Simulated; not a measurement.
# Bi_Al in AlN (F-43m), charge +1

One charge state (+1) of a substitutional impurity in AlN (F-43m), run in a cell of 54 host atoms with 1 Al taken out and 1 Bi put in.

Method: plane-wave PAW DFT, r2SCAN; relaxation and single points of a defect supercell at fixed charge in a uniform background.

## Step 1: Set-up

The cell holds 54 atoms: 26 Al, 27 N and 1 Bi. Its edges and angles: a = 9.269 Å, b = 9.269 Å, c = 9.269 Å, α = 60.0°, β = 60.0°, γ = 60.0°. It derives from AlN (space group F-43m). Nearest the centre at fractional (0.333, 0.667, 0.667): Bi35 at 0.00 Å, N34 at 1.89 Å, N30 at 1.89 Å, N18 at 1.89 Å, N36 at 1.89 Å, Al23 at 3.09 Å, Al31 at 3.09 Å, Al5 at 3.09 Å. The cell carries charge +1.

Structure file:

```xyz
54
Lattice="0.0000 6.5542 6.5542 6.5542 0.0000 6.5542 6.5542 6.5542 0.0000" Properties=species:S:1:pos:R:3 pbc="T T T"
Al    0.0000    0.0000    0.0000
N     1.0924    1.0924    1.0924
Al    2.1847    2.1847    0.0000
N     3.2771    3.2771    1.0924
Al    4.3695    4.3695    0.0000
N     5.4618    5.4618    1.0924
Al    2.1847    0.0000    2.1847
N     3.2771    1.0924    3.2771
Al    4.3695    2.1847    2.1847
N     5.4618    3.2771    3.2771
Al    6.5542    4.3695    2.1847
N     7.6466    5.4618    3.2771
Al    4.3695    0.0000    4.3695
N     5.4618    1.0924    5.4618
Al    6.5542    2.1847    4.3695
N     7.6466    3.2771    5.4618
Al    8.7389    4.3695    4.3695
N     9.8313    5.4618    5.4618
Al    0.0000    2.1847    2.1847
N     1.0924    3.2771    3.2771
Al    2.1847    4.3695    2.1847
N     3.2771    5.4618    3.2771
Al    4.3695    6.5542    2.1847
N     5.4618    7.6466    3.2771
Al    2.1847    2.1847    4.3695
N     3.2771    3.2771    5.4618
Al    4.3695    4.3695    4.3695
N     5.4618    5.4618    5.4618
Al    6.5542    6.5542    4.3695
N     7.6466    7.6466    5.4618
Al    4.3695    2.1847    6.5542
N     5.4618    3.2771    7.6466
Al    6.5542    4.3695    6.5542
N     7.6466    5.4618    7.6466
Bi    8.7389    6.5542    6.5542
N     9.8313    7.6466    7.6466
Al    0.0000    4.3695    4.3695
N     1.0924    5.4618    5.4618
Al    2.1847    6.5542    4.3695
N     3.2771    7.6466    5.4618
Al    4.3695    8.7389    4.3695
N     5.4618    9.8313    5.4618
Al    2.1847    4.3695    6.5542
N     3.2771    5.4618    7.6466
Al    4.3695    6.5542    6.5542
N     5.4618    7.6466    7.6466
Al    6.5542    8.7389    6.5542
N     7.6466    9.8313    7.6466
Al    4.3695    4.3695    8.7389
N     5.4618    5.4618    9.8313
Al    6.5542    6.5542    8.7389
N     7.6466    7.6466    9.8313
Al    8.7389    8.7389    8.7389
N     9.8313    9.8313    9.8313
```

The host's dielectric constants go in as inputs: 4.64 for the electrons alone, 8.51 with the ions, computed on the host (DFPT, PBEsol, on the r2SCAN cell), and a cell off the functional's own equilibrium shifts the ionic part.

The cell's shortest repeat is 9.3 Å.

The total moment is held at 1 μB.

## Step 2: Relaxation, r2SCAN

Random displacements of about 0.05 Å break the site symmetry at the start, so that the relaxation can reach a distorted minimum if there is one. Forces are taken at one point at (¼, ¼, ¼). The cell holds 1 electron fewer than the neutral one, with a uniform background that keeps it neutral on the whole. The electron count is odd, so at least one spin is unpaired; this run locks the moment at 1 μB.

qp1_M1.relax/input.yaml reads:

```yaml
crystal:
  lattice:
    - [0.0, 6.55418986, 6.55418986]
    - [6.55418986, 0.0, 6.55418986]
    - [6.55418986, 6.55418986, 0.0]
  atoms:
    - { symbol: Al, position: [0.0, 0.0, 0.0] }
    - { symbol: "N", position: [0.08333333, 0.08333333, 0.08333333] }
    - { symbol: Al, position: [0.0, 0.0, 0.33333333] }
    - { symbol: "N", position: [0.08333333, 0.08333333, 0.41666667] }
    - { symbol: Al, position: [0.0, 0.0, 0.66666667] }
    - { symbol: "N", position: [0.08333333, 0.08333333, 0.75] }
    - { symbol: Al, position: [0.0, 0.33333333, 0.0] }
    - { symbol: "N", position: [0.08333333, 0.41666667, 0.08333333] }
    - { symbol: Al, position: [0.0, 0.33333333, 0.33333333] }
    - { symbol: "N", position: [0.08333333, 0.41666667, 0.41666667] }
    - { symbol: Al, position: [0.0, 0.33333333, 0.66666667] }
    - { symbol: "N", position: [0.08333333, 0.41666667, 0.75] }
    - { symbol: Al, position: [0.0, 0.66666667, 0.0] }
    - { symbol: "N", position: [0.08333333, 0.75, 0.08333333] }
    - { symbol: Al, position: [0.0, 0.66666667, 0.33333333] }
    - { symbol: "N", position: [0.08333333, 0.75, 0.41666667] }
    - { symbol: Al, position: [0.0, 0.66666667, 0.66666667] }
    - { symbol: "N", position: [0.08333333, 0.75, 0.75] }
    - { symbol: Al, position: [0.33333333, 0.0, 0.0] }
    - { symbol: "N", position: [0.41666667, 0.08333333, 0.08333333] }
    - { symbol: Al, position: [0.33333333, 0.0, 0.33333333] }
    - { symbol: "N", position: [0.41666667, 0.08333333, 0.41666667] }
    - { symbol: Al, position: [0.33333333, 0.0, 0.66666667] }
    - { symbol: "N", position: [0.41666667, 0.08333333, 0.75] }
    - { symbol: Al, position: [0.33333333, 0.33333333, 0.0] }
    - { symbol: "N", position: [0.41666667, 0.41666667, 0.08333333] }
    - { symbol: Al, position: [0.33333333, 0.33333333, 0.33333333] }
    - { symbol: "N", position: [0.41666667, 0.41666667, 0.41666667] }
    - { symbol: Al, position: [0.33333333, 0.33333333, 0.66666667] }
    - { symbol: "N", position: [0.41666667, 0.41666667, 0.75] }
    - { symbol: Al, position: [0.33333333, 0.66666667, 0.0] }
    - { symbol: "N", position: [0.41666667, 0.75, 0.08333333] }
    - { symbol: Al, position: [0.33333333, 0.66666667, 0.33333333] }
    - { symbol: "N", position: [0.41666667, 0.75, 0.41666667] }
    - { symbol: Bi, position: [0.33333333, 0.66666667, 0.66666667] }
    - { symbol: "N", position: [0.41666667, 0.75, 0.75] }
    - { symbol: Al, position: [0.66666667, 0.0, 0.0] }
    - { symbol: "N", position: [0.75, 0.08333333, 0.08333333] }
    - { symbol: Al, position: [0.66666667, 0.0, 0.33333333] }
    - { symbol: "N", position: [0.75, 0.08333333, 0.41666667] }
    - { symbol: Al, position: [0.66666667, 0.0, 0.66666667] }
    - { symbol: "N", position: [0.75, 0.08333333, 0.75] }
    - { symbol: Al, position: [0.66666667, 0.33333333, 0.0] }
    - { symbol: "N", position: [0.75, 0.41666667, 0.08333333] }
    - { symbol: Al, position: [0.66666667, 0.33333333, 0.33333333] }
    - { symbol: "N", position: [0.75, 0.41666667, 0.41666667] }
    - { symbol: Al, position: [0.66666667, 0.33333333, 0.66666667] }
    - { symbol: "N", position: [0.75, 0.41666667, 0.75] }
    - { symbol: Al, position: [0.66666667, 0.66666667, 0.0] }
    - { symbol: "N", position: [0.75, 0.75, 0.08333333] }
    - { symbol: Al, position: [0.66666667, 0.66666667, 0.33333333] }
    - { symbol: "N", position: [0.75, 0.75, 0.41666667] }
    - { symbol: Al, position: [0.66666667, 0.66666667, 0.66666667] }
    - { symbol: "N", position: [0.75, 0.75, 0.75] }
  host:
    repeats: [3, 3, 3]
    atoms:
      - { symbol: Al, position: [0.0, 0.0, 0.0] }
      - { symbol: "N", position: [0.25, 0.25, 0.25] }
total_charge: 1
basis:
  ecutwfc: 500
  xc_grid: 2
hamiltonian:
  xc: r2scan
  pseudopotentials: { kind: paw, paw: { folder: soft_1 } }
kpoints:
  mp_grid: { grid: [1, 1, 1], shift: [0.25, 0.25, 0.25] }
magnetization:
  spin_polarized: true
  initial_magnetization: 1
  spin_locking: { lock_magnetization: hard }
scf:
  occupations: { method: fixed }
  max_iter: 60
output:
  forces: true
  charged_corrections:
    epsilon: 4.64
    static_epsilon: 8.51
    defect_position: [0.333333, 0.666667, 0.666667]
relax:
  f_tol: 0.02
  max_steps: 80
  random_displacement: { amplitude: 0.05, seed: 8693 }
checkpoint:
  write: "../qp1_M1.relax.run"
  compress: false
  write_wavefunctions: true
  write_every: 100000
```

On the command line:

```bash
dft run input.yaml --threads 4 --pin off --max-ram 7536MiB --backend cpu --events-out ev --progress --plain --runs-dir out
```

Numbers of over 12 decimals in the logs are rounded to 6 here.

Output:

```text
[... repeated set-up lines and file paths are left out, and long positions are rounded to six places ...]
Warning: This run holds its total moment fixed (magnetization.spin_locking.lock_magnetization: hard) and mixes its density by anderson or broyden (scf.mixing.algorithm, typed or taken by auto). [...]
Engine: dft, aarch64-unknown-linux-gnu
Pseudopotentials: kind: paw
Pseudopotential: Al, paw, valence charge 3, recommended cutoff 500 eV (meta_gga), soft_1/Al.paw
Pseudopotential: N, paw, valence charge 5, recommended cutoff 500 eV (meta_gga), soft_1/N.paw
Pseudopotential: Bi, paw, valence charge 15, recommended cutoff 500 eV (meta_gga), soft_1/Bi.paw
Functional definition: r2SCAN
  parameter k0 = 0.174
  parameter k1 = 0.065
  parameter a1 = 4.9479
  exchange = r2scan_x(k0 = k0, k1 = k1, a1 = a1)
  correlation = r2scan_c
Crystal: 54 atoms, lattice volume = 563.102 Å³
Basis set: ecut = 500 eV, 14331 PW (Γ), exchange–correlation on 144×144×144 points (8 copies of the dense FFT grid, shifted against one another)
Bands: 168, of which v1, the nominal top of the filled ones, is band 114 counted from 1 (113 counted from 0)
Symmetry: 1 space group operations
k-points: 1
Non-local potential: Al, projectors of the file, l = 0: 2, l = 1: 2, l = 2: 1
Non-local potential: N, projectors of the file, l = 0: 2, l = 1: 2, l = 2: 1
Non-local potential: Bi, projectors of the file, l = 0: 2, l = 1: 2, l = 2: 2, l = 3: 1
PAW form: soft (Blöchl's): semilocal exchange-correlation on the pseudo side does not see the compensation charge
PAW frozen core: Al, regenerated for the run's functional (the file was generated under x = pbe(κ = 0.804, μ = 0.219515), c = pbe(β = 0.066725))
PAW frozen core: N, regenerated for the run's functional (the file was generated under x = pbe(κ = 0.804, μ = 0.219515), c = pbe(β = 0.066725))
PAW frozen core: Bi, regenerated for the run's functional (the file was generated under x = pbe(κ = 0.804, μ = 0.219515), c = pbe(β = 0.066725))
PAW one-centre angular grid: Al, 302 points (default); XC on 160 Gauss nodes
PAW one-centre angular grid: N, 302 points (default); XC on 160 Gauss nodes
PAW one-centre angular grid: Bi, 590 points (default); XC on 160 Gauss nodes
Initial density: superposition of atomic densities (chi_scale 0.1, normalization cell, long waves kept (reshape's long-wave potential 0.02 eV rms))
Starting moments: Σ|m| = 1 μB on 54 of 54 sites
Initial wavefunctions: pseudopotential atomic-orbital guess
Functional: x = r2scan, c = r2scan; τ floored in thin density (d = 2e-4 eV/Å³)
SCF iter   1: F=—  HF=-36968.386609 eV  |F-HF|=—  |Δ(HF+E_count)|=         —  Δρ=7.15e-2 (↑7.14e-2 ↓7.15e-2)  dr2=1.42e2  dr2_τ=3.95e0  dr2_m=5.09e-2  M=1.000 μB ∫|m|=1.006 μB  β_m=1.20  ethr=3.10e-3  ⟨swp⟩=5.0  Hψ=1152  notcnv=0  defer=102
preconditioner: auto → Resta (q_TF=auto, 2.345 Å⁻¹)  ε∞=3.2  [insulator: Δε(μ)=1.348 eV  Ē_g=15.383 eV  n_scr=112 (ndim 8)  ℏωp=23.1 eV  f_vac=0.000  ε∞_Penn≈3.2]
spin=Collinear: Resta preconditioning applied to the charge; magnetization (m = ρ↑ − ρ↓) channel mixes plain (no charge-response kernel on spin).
SCF iter   2: F=—  HF=-36939.403941 eV  |F-HF|=—  |Δ(HF+E_count)|=    2.90e1  Δρ=3.68e-2 (↑3.68e-2 ↓3.64e-2)  dr2=3.81e1  dr2_τ=3.12e-1  dr2_m=4.79e-3  M=1.000 μB ∫|m|=1.099 μB  β_m=1.20  ethr=3.10e-3  ⟨swp⟩=3.0  Hψ=584  notcnv=0  defer=102  κ⁻¹=1.0e0(r=1)
SCF iter   3: F=—  HF=-36934.568838 eV  |F-HF|=—  |Δ(HF+E_count)|=    4.84e0  Δρ=1.80e-2 (↑1.80e-2 ↓1.80e-2)  dr2=4.51e0  dr2_τ=4.75e-2  dr2_m=6.03e-4  M=1.000 μB ∫|m|=1.154 μB  β_m=1.20  ethr=3.10e-3  ⟨swp⟩=3.0  Hψ=590  notcnv=0  defer=101  κ⁻¹=5.8e-2(r=2)
SCF iter   4: F=—  HF=-36935.060918 eV  |F-HF|=—  |Δ(HF+E_count)|=   4.92e-1  Δρ=1.21e-2 (↑1.21e-2 ↓1.20e-2)  dr2=1.65e0  dr2_τ=2.38e-2  dr2_m=4.69e-5  M=1.000 μB ∫|m|=1.139 μB  β_m=1.20  ethr=1.99e-3  ⟨swp⟩=2.0  Hψ=298  notcnv=0  defer=104  κ⁻¹=5.5e-3(r=3)
SCF iter   5: F=—  HF=-36935.228149 eV  |F-HF|=—  |Δ(HF+E_count)|=   1.67e-1  Δρ=1.43e-3 (↑1.37e-3 ↓1.43e-3)  dr2=2.37e-2  dr2_τ=9.30e-4  dr2_m=1.81e-4  M=1.000 μB ∫|m|=1.122 μB  β_m=1.20  ethr=7.26e-4  ⟨swp⟩=2.0  Hψ=246  notcnv=0  defer=104  κ⁻¹=7.3e-5(r=4)
SCF iter   6: F=—  HF=-36935.232726 eV  |F-HF|=—  |Δ(HF+E_count)|=   4.58e-3  Δρ=8.39e-4 (↑8.39e-4 ↓8.15e-4)  dr2=8.80e-3  dr2_τ=2.08e-4  dr2_m=2.71e-5  M=1.000 μB ∫|m|=1.130 μB  β_m=1.20  ethr=1.04e-5  ⟨swp⟩=3.0  Hψ=462  notcnv=0  defer=105  κ⁻¹=3.0e-5(r=5)
SCF iter   7: F=—  HF=-36935.234227 eV  |F-HF|=—  |Δ(HF+E_count)|=   1.50e-3  Δρ=3.05e-4 (↑2.83e-4 ↓3.05e-4)  dr2=1.21e-3  dr2_τ=1.51e-5  dr2_m=3.22e-5  M=1.000 μB ∫|m|=1.131 μB  β_m=1.20  ethr=3.88e-6  ⟨swp⟩=2.0  Hψ=502  notcnv=0  defer=105  κ⁻¹=1.6e-5(r=6)
SCF iter   8: F=—  HF=-36935.234809 eV  |F-HF|=—  |Δ(HF+E_count)|=   5.82e-4  Δρ=1.01e-4 (↑9.75e-5 ↓1.01e-4)  dr2=2.24e-4  dr2_τ=3.30e-6  dr2_m=1.01e-6  M=1.000 μB ∫|m|=1.128 μB  β_m=1.20  ethr=5.32e-7  ⟨swp⟩=2.0  Hψ=459  notcnv=0  defer=105  κ⁻¹=1.6e-6(r=7)
SCF iter   9: F=—  HF=-36935.234768 eV  |F-HF|=—  |Δ(HF+E_count)|=   4.15e-5  Δρ=4.91e-5 (↑4.91e-5 ↓4.77e-5)  dr2=5.24e-5  dr2_τ=1.14e-6  dr2_m=4.89e-7  M=1.000 μB ∫|m|=1.127 μB  β_m=1.20  ethr=9.85e-8  ⟨swp⟩=2.0  Hψ=448  notcnv=0  defer=105  κ⁻¹=2.7e-7(r=8)
[...]
relax step   6: F+E_penalty+E_count = -36940.07399805 eV  Δ(F+E_penalty+E_count) = -6.784e-4 eV  max|allowed force component| = 1.818e-2 eV/Å  Δτ_max = 0.0098 Å  (8 SCF iters, accepted)
NSCF: frozen V_eff on 1 k-points
the band table was solved once a step of the walk had ended and its energy, with any forces and stress, was formed, with the checks that follow a solve (1951 applications of the Hamiltonian). They found nothing against the state; [...]
iter 1 solved again at ethr=7.18e-12 eV; its pass at ethr=3.10e-3 eV (dr2=1.63e-8 eV) is discarded
SCF iter   1: F=—  HF=-36940.073998 eV  |F-HF|=—  |Δ(HF+E_count)|=         —  Δρ=1.22e-6 (↑1.22e-6 ↓1.19e-6)  dr2=1.63e-8  dr2_τ=2.39e-10  dr2_m=1.43e-10  M=1.000 μB ∫|m|=1.237 μB  β_m=1.20  ethr=7.18e-12  ⟨swp⟩=1.0  Hψ=940  notcnv=0
SCF iter   2: F=-36940.073998 eV  HF=-36940.073998 eV  |F-HF|=1.08e-8  |Δ(HF+E_count)|=   9.54e-9  Δρ=9.07e-7 (↑9.07e-7 ↓8.93e-7)  dr2=9.10e-9  dr2_τ=1.27e-10  dr2_m=1.14e-11  M=1.000 μB ∫|m|=1.237 μB  ethr=7.17e-12  ⟨swp⟩=2.5  Hψ=653  notcnv=0
SCF 7 converged in 2 iterations: F = -36940.073998 eV  dr2 = 9.10e-9
NSCF: frozen V_eff on 1 k-points
the band table was solved once a step of the walk had ended and its energy, with any forces and stress, was formed, with the checks that follow a solve (1292 applications of the Hamiltonian). They found nothing against the state; [...]
SCF converged after 2 iterations
Stability not checked: this state was not tested for a lower state beside it, because the mixer in use, unlike msr1, does not test its closes by its own steps (another_mixer; see scf.mixing.algorithm and scf.lower_state_search)
Magnetization: 1.0000 μB (114.0000 up, 113.0000 down)
Absolute magnetization: 1.2302 μB (∫|ρ↑−ρ↓|, with the PAW one-centre terms)
Spin contamination: 0.0087 ħ² per cell (⟨S²⟩ above its minimum at these occupations)
Per-site moments (μB) at R_I (Å): [(4.833289234666961e-6, 0.779037), (0.000104097, 0.779165), (3.3592847836806636e-7, 0.779165), [... 51 left out ...]
Free energy (F): -36940.073998 eV
Harris-Foulkes:  -36940.073998 eV  (|F-HF|=1.08e-8)
Internal energy: -36940.073998 eV  (E = F + TS)
E sigma→0 (E₀):  -36940.073998 eV
Fermi energy:    9.293969 (↑ 9.293969, ↓ 7.205926) eV
--- Per-component energies (eV) ---
  E_band       = 264.839239
  E_kinetic    = 4499.819585
  E_local      = -7231.544958  (includes V_loc(G=0)·N_el)
  E_nonlocal   = 1580.058829
  E_hartree    = 2745.952950
  E_xc         = -2700.110102
  E_vxc        = -3284.178644  (∫ρ·V_xc dr)
  E_paw        = -26550.918038  (= ΣΔE_a)
  E_vpaw       = -967.925423  (= ΣTr[D̂ρ^β])
  E_aug_tail   = -0.000042  (compensation charges beyond the density's cutoff)
  E_vtau       = 176.704020  (kinetic-family band-sum trace: ∫τ·v_τ [+ j·A + Jᵃ·Aᵃ] dr)
  E_ewald      = -9281.846525
  E_core_change = -1.485699  (= ΣΔE_core)
  E_smearing   = -0.000000  (= −TS)
  E_closure    = 0.000000  (closes the sum)
  E_deformation_potential = 17.669335  (in the stress; not in F)
  Σ components = -36940.073998   (vs F -36940.073998, Δ=0.00e0)
--- Forces (eV/Å), atoms counted from 1 ---
  atom   1  Al    -0.00001016    -0.00125735    -0.00131291
  atom   2  N     -0.00047234     0.00318308     0.00419500
  [... 2 atoms left out ...]
  atom   5  Al    -0.00408942    -0.00649647    -0.00660078
  [... 7 atoms left out ...]
  atom  13  Al    -0.00397959    -0.00747285    -0.00712503
  [... 4 atoms left out ...]
  atom  18  N     -0.00276590    -0.00321010    -0.00264017
  [... 4 atoms left out ...]
  atom  23  Al     0.00294072    -0.00821454     0.00215194
  [... 6 atoms left out ...]
  atom  30  N     -0.00279475    -0.00196499    -0.00283921
  atom  31  Al     0.00290627     0.00188471    -0.00774651
  [... 2 atoms left out ...]
  atom  34  N     -0.00338022    -0.00308956    -0.00190305
  atom  35  Bi    -0.00646795    -0.00815924    -0.00680966
  atom  36  N      0.01824150     0.01787602     0.01832230
  [... 16 atoms left out ...]
  atom  53  Al    -0.00860150     0.00162924     0.00312270
  [... 1 atom left out ...]
  max |Σ_I F_I| component: 8.82e-3 eV/Å
--- Charged-cell corrections in eV (Makov–Payne, q = +1.000 e, ε = 8.510) ---
  F (periodic)     = -36940.073998  (uncorrected; the corrections below are reported, never added to it)
  E_corr1          = +0.295917  (monopole, q²α_M/2εL)
  F Makov-Payne    = -36939.778081  (F + E_corr1; no measured alignment; for a localised charge, not one spread in a band: unchecked)
  no potential alignment in this run, which stands beside a crystal: run the host's input off dft write-host-input, and read the two finished runs by dft place-levels (neither reads a slab, a wire or a sheet, whose cell leaves a vacuum)
--- Band table (eV) ---
  k-point 0 ↑: bands = ["-15.2794", "-15.2789", "-15.2788", "-15.1012", [... 160 left out ...] "18.6777", "19.0409", "19.0883", "19.0886"]
  k-point 0 ↓: bands = ["-15.1905", "-15.1904", "-15.1845", "-14.9997", [... 160 left out ...] "18.7015", "19.0747", "19.1019", "19.1021"]
--- Relaxed structure (6 steps of the walk, 6 accepted, 0 SCFs on fresh bases) ---
  F+E_penalty+E_count = -36940.07399805 eV   max|allowed force component| = 1.818e-2 eV/Å
  atoms:
    - { symbol: Al, position: [0.000210, -0.000535, 0.000807] }
    - { symbol: N, position: [0.084382, 0.082572, 0.083923] }
    [... 2 atoms left out ...]
    - { symbol: Al, position: [-0.006116, 0.006795, 0.666605] }
    [... 7 atoms left out ...]
    - { symbol: Al, position: [-0.006115, 0.665236, 0.008180] }
    [... 4 atoms left out ...]
    - { symbol: N, position: [0.050656, 0.760152, 0.761542] }
    [... 4 atoms left out ...]
    - { symbol: Al, position: [0.333235, 0.007672, 0.666511] }
    [... 6 atoms left out ...]
    - { symbol: N, position: [0.428255, 0.382545, 0.761535] }
    - { symbol: Al, position: [0.333229, 0.665144, 0.009057] }
    [... 2 atoms left out ...]
    - { symbol: N, position: [0.428246, 0.760139, 0.383980] }
    - { symbol: Bi, position: [0.334558, 0.666438, 0.667871] }
    - { symbol: N, position: [0.429688, 0.761593, 0.762976] }
    [... 16 atoms left out ...]
    - { symbol: Al, position: [0.675765, 0.665146, 0.666520] }
    [... 1 atom left out ...]
```

The job ended after 2.1 min (4 threads of Arm Neoverse V1, shared host; peak memory 1.9 GiB; 8 min of CPU time).

The steps of the relaxation:

```tsv
step	energy less that of the first step (eV)	largest force component (eV/Å)
1	0.0000	5.2724
2	-4.1936	1.3960
3	-4.8070	0.3776
4	-4.8362	0.0907
5	-4.8385	0.0352
6	-4.8392	0.0182
```

The atoms that moved most (Å, from the sites as typed, ahead of the random displacement, the mean shift of all atoms taken out):

```tsv
atom	dx	dy	dz	length
N36	0.162	0.162	0.162	0.280
N30	-0.147	0.143	-0.147	0.253
N18	0.143	-0.147	-0.147	0.252
N34	-0.147	-0.147	0.143	0.252
Al31	0.050	0.050	-0.010	0.072
Al53	-0.010	0.050	0.050	0.072
Al23	0.050	-0.010	0.050	0.072
Al29	-0.048	-0.013	-0.048	0.070
```

The largest force component ends at 0.0182 eV/Å, within the tolerance of 0.02 eV/Å. The energy fell by 4.84 eV, counted from the randomly displaced start.

Neighbours of Bi35 at the end:

```tsv
atom	distance (Å)
N34	2.149
N30	2.149
N18	2.149
N36	2.160
Al31	3.150
Al53	3.150
Al23	3.151
Al25	3.156
Al13	3.156
Al47	3.156
Al51	3.156
Al5	3.156
Al21	3.156
Al29	3.168
Al17	3.168
Al33	3.168
```

[end of part 1 of 2]

[Logs are printed without paths, hosts, clocks, repeated set-up lines and the standing remarks that a program may print on its own settings, such as how far it seeks lower states.]

[Hosts, paths, dates, database ids (printed as entryN), source tags and the programs' standing remarks are cut or masked in the printed files.]

[A defect's name tells the site on which it was built; relaxed atoms can leave that site.]

[For some hosts the program warned that the k-mesh of the response run may be too coarse for force constants and the static dielectric constant; such warnings are not shown here.]
